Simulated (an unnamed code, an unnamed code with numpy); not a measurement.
# BN: hot electrons and the phonons, part 2 of 4

How does electronic heating change the bonding of BN?

unnamed code; DFT PBE, scalar-relativistic, plane waves, PAW.

So far. Step 5 (Ground state, smearing width 0.2 eV, width 0.2 eV): Against step 3 (now smearing width 0.2 eV and width 0.2 eV), the free energy stays within 0.05 meV an atom and the gap on the ground-state mesh stays at 5.23 eV. Step 6 (Phonons, smearing width 0.2 eV, width 0.2 eV): Against step 4 (now smearing width 0.2 eV and width 0.2 eV), the free energy stays within 0.05 meV an atom and the gap on the ground-state mesh stays at 5.23 eV. The relaxed cell has a = 2.555, c = 4.225 Å (conventional setting).

## Step 7: Self-consistent run, smearing width 0.5 eV, width 0.5 eV

Against step 5, at the same geometry, the smearing width changes.

File input.yaml:

```yaml
crystal:
  lattice:
    - [2.5545414624, 0.0, 0.0]
    - [-1.2772707312, 2.2122978014, 0.0]
    - [0.0, 0.0, 4.224553678]
  atoms:
    - { symbol: B, position: [0.6666666667, 0.3333333333, 0.9998056316] }
    - { symbol: B, position: [0.3333333333, 0.6666666667, 0.4998056316] }
    - { symbol: "N", position: [0.6666666667, 0.3333333333, 0.6251943684] }
    - { symbol: "N", position: [0.3333333333, 0.6666666667, 0.1251943684] }
kpoints:
  mp_grid: { grid: [15, 15, 8] }
hamiltonian:
  xc: pbe
scf:
  occupations: { method: fermi_dirac, width: 0.5 }
  n_extra_bands: 10
output:
  forces: true
  stress: true
  eigenvalues: true
  populations: true
```

Command:

```
dft run input.yaml --threads 4 --pin off --max-ram 8192MiB --backend cpu --events-out ev --progress --plain --runs-dir out
```

Numbers of over 12 decimals in the logs are rounded to 6 here.

The program printed:

```text
[...]
Crystal: 4 atoms, lattice volume = 23.875 Å³
Basis set: ecut = 420 eV, 465 PW (Γ), exchange–correlation on 36×36×60 points (8 copies of the dense FFT grid, shifted against one another)
Bands: 18, of which v1, the nominal top of the filled ones, is band 8 counted from 1 (7 counted from 0)
Symmetry: 12 space group operations
[...]
k-points: 135 of 1800 (time reversal used)
[...]
k-point 2: bands = [... 4 lower, 9.3202, 9.3202, 10.7917, 10.7917, 19.9443, 19.9443, 20.3369, 20.5633, ... 6 higher]
  k-point 134: bands = [... 4 lower, 3.5216, 3.5216, 8.1656, 8.1656, 20.4225, 20.4225, 21.3257, 21.3257, ... 6 higher]
--- Löwdin populations: 4 sites ---
  site symbol       q [e]
     0      B      2.6811
     1      B      2.6811
     2      N      5.2897
     3      N      5.2897
  spilling = 0.003645 (of n_electrons = 16.000000)
[key lines of the parts left out:]
SCF converged after 6 iterations
Free energy (F): -1084.483405 eV
Fermi energy:    13.975030 eV
P = ⅓ Tr σ = 0.0057 GPa (0.057 kbar)
```

It took 1.6 s on 4 threads of Arm Neoverse V1, shared host; peak memory 0.36 GiB.

Against step 5 (now smearing width 0.5 eV and width 0.5 eV), the free energy moves by -0.1 meV an atom and the gap on the ground-state mesh stays at 5.23 eV.

## Step 8: Phonons, smearing width 0.5 eV, width 0.5 eV

The geometry of step 6 again, with the smearing width changed.

Edit input.yaml of step 7 so:

```diff
@@ -18,5 +18,4 @@
 output:
-  forces: true
-  stress: true
   eigenvalues: true
-  populations: true
+phonons:
+  method: dfpt
```

The program printed:

```text
[...]
Crystal: 4 atoms, lattice volume = 23.875 Å³
Basis set: ecut = 420 eV, 465 PW (Γ), exchange–correlation on 36×36×60 points (8 copies of the dense FFT grid, shifted against one another)
Bands: 18, of which v1, the nominal top of the filled ones, is band 8 counted from 1 (7 counted from 0)
Symmetry: 12 space group operations
k-points: 488 of 1800 (irreducible under 2 space group operations, time reversal used)
[...]
k-point 1: bands = [... 4 lower, 9.1282, 10.3850, 11.0642, 11.0642, 19.6223, 19.6223, 19.9533, 20.5625, ... 6 higher]
  k-point 2: bands = [... 4 lower, 9.3202, 9.3202, 10.7917, 10.7917, 19.9443, 19.9443, 20.3369, 20.5633, ... 6 higher]
  k-point 487: bands = [... 4 lower, 4.3703, 5.5193, 7.3717, 8.0765, 18.2342, 21.0511, 22.1363, 23.7133, ... 6 higher]
[...]
ASR residual: 2.300e-5 → 0.000e0 eV/Å²; symmetrization residual: 1.052e-4 eV/Å²
  ASR residual per site (eV/Å²): 1.03e-5 1.03e-5 2.30e-5 2.30e-5
[...]
[key lines of the parts left out:]
SCF converged after 7 iterations
Free energy (F): -1084.483405 eV
Fermi energy:    13.975032 eV
```

Run time: 21 s. Hardware: 4 threads; peak memory 0.84 GiB; 78 s of CPU time.

Against step 6 (now smearing width 0.5 eV and width 0.5 eV), the free energy moves by -0.1 meV an atom and the gap on the ground-state mesh stays at 5.23 eV.

## Step 9: Self-consistent run, smearing width 0.9 eV, width 0.9 eV

Against step 7, at the same geometry, the smearing width changes.

Edit input.yaml of step 8 so:

```diff
@@ -15,7 +15,8 @@
 scf:
-  occupations: { method: fermi_dirac, width: 0.5 }
+  occupations: { method: fermi_dirac, width: 0.9 }
   n_extra_bands: 10
 output:
+  forces: true
+  stress: true
   eigenvalues: true
-phonons:
-  method: dfpt
+  populations: true
```

The program printed:

```text
[...]
Crystal: 4 atoms, lattice volume = 23.875 Å³
Basis set: ecut = 420 eV, 465 PW (Γ), exchange–correlation on 36×36×60 points (8 copies of the dense FFT grid, shifted against one another)
Bands: 18, of which v1, the nominal top of the filled ones, is band 8 counted from 1 (7 counted from 0)
Symmetry: 12 space group operations
[...]
k-points: 135 of 1800 (time reversal used)
[...]
k-point 2: bands = [... 4 lower, 9.3091, 9.3091, 10.7789, 10.7789, 19.9412, 19.9412, 20.3318, 20.5564, ... 6 higher]
  k-point 134: bands = [... 4 lower, 3.5140, 3.5140, 8.1559, 8.1559, 20.4180, 20.4180, 21.3169, 21.3169, ... 6 higher]
--- Löwdin populations: 4 sites ---
  site symbol       q [e]
     0      B      2.6828
     1      B      2.6828
     2      N      5.2869
     3      N      5.2869
  spilling = 0.003792 (of n_electrons = 16.000000)
[key lines of the parts left out:]
SCF converged after 6 iterations
Free energy (F): -1084.518496 eV
Fermi energy:    13.971295 eV
P = ⅓ Tr σ = 0.6571 GPa (6.571 kbar)
```

The job ended after 1.6 s (4 threads; peak memory 0.36 GiB; 6 s of CPU time).

Against step 7 (now smearing width 0.9 eV and width 0.9 eV), the free energy moves by -8.8 meV an atom, the gap on the ground-state mesh goes from 5.23 to 5.24 eV and the pressure goes from 0.01 to 0.66 GPa.

## Step 10: Phonons, smearing width 0.9 eV, width 0.9 eV

The geometry of step 8 again, with the smearing width changed.

Edit input.yaml of step 9 so:

```diff
@@ -18,5 +18,4 @@
 output:
-  forces: true
-  stress: true
   eigenvalues: true
-  populations: true
+phonons:
+  method: dfpt
```

The program printed:

```text
[...]
Crystal: 4 atoms, lattice volume = 23.875 Å³
Basis set: ecut = 420 eV, 465 PW (Γ), exchange–correlation on 36×36×60 points (8 copies of the dense FFT grid, shifted against one another)
Bands: 18, of which v1, the nominal top of the filled ones, is band 8 counted from 1 (7 counted from 0)
Symmetry: 12 space group operations
k-points: 488 of 1800 (irreducible under 2 space group operations, time reversal used)
[...]
k-point 1: bands = [... 4 lower, 9.1172, 10.3739, 11.0511, 11.0511, 19.6195, 19.6195, 19.9486, 20.5555, ... 6 higher]
  k-point 2: bands = [... 4 lower, 9.3091, 9.3091, 10.7789, 10.7789, 19.9412, 19.9412, 20.3318, 20.5564, ... 6 higher]
  k-point 487: bands = [... 4 lower, 4.3628, 5.5103, 7.3620, 8.0675, 18.2281, 21.0440, 22.1302, 23.7064, ... 6 higher]
[...]
ASR residual: 1.172e-4 → 0.000e0 eV/Å²; symmetrization residual: 1.045e-4 eV/Å²
  ASR residual per site (eV/Å²): 3.96e-5 3.96e-5 1.17e-4 1.17e-4
[...]
[key lines of the parts left out:]
SCF converged after 7 iterations
Free energy (F): -1084.518496 eV
Fermi energy:    13.971296 eV
```

It took 24 s on 4 threads; peak memory 0.87 GiB.

Against step 8 (now smearing width 0.9 eV and width 0.9 eV), the free energy moves by -8.8 meV an atom and the gap on the ground-state mesh goes from 5.23 to 5.24 eV.

## Step 11: The series

This step: DFT PBE, scalar-relativistic, plane waves, PAW (unnamed code with numpy post-processing).

At the cell of the ground state; adiabatic phonons, no LO-TO term. Series, by row:

```
Fermi-Dirac width x as an electron temperature (eV)  electron temperature (K)  pressure change (GPa)  gap between the band sets (eV)  Fermi level - valence top (eV)  largest force component (eV/Å)  highest Γ mode (cm⁻¹)  lowest optical Γ mode (cm⁻¹)  lowest mode off Γ (cm⁻¹)
                                               0.05                       580                  0.002                           5.227                           2.627                          0.0011                   1110                         471.8                         -
                                                0.2                      2321                  0.002                           5.227                           2.737                          0.0011                   1110                         471.8                         -
                                                0.5                      5802                  0.012                           5.228                            2.81                         9.00e-4                   1110                         471.7                         -
                                                0.9                     10444                  0.663                           5.235                            2.82                          0.0371                   1095                           468                         -
```

Frequency against Fermi-Dirac width x as an electron temperature:

```
Fermi-Dirac width x as an electron temperature (eV)  highest Γ mode (cm⁻¹)  lowest optical Γ mode (cm⁻¹)
                                              0.050                   1110                           472
                                              0.200                   1110                           472
                                              0.500                   1110                           472
                                              0.900                   1095                           468
```

(Part 2 of 4 ends here.)

[Launcher and loader lines and one remark on files are left out of these logs.]

[Logs are printed without paths, hosts, clocks, repeated set-up lines and the standing remarks that a program may print on its own settings, such as how far it seeks lower states.]

[Hosts, paths, dates, database ids (printed as entryN), source tags and the programs' standing remarks are cut or masked in the printed files.]
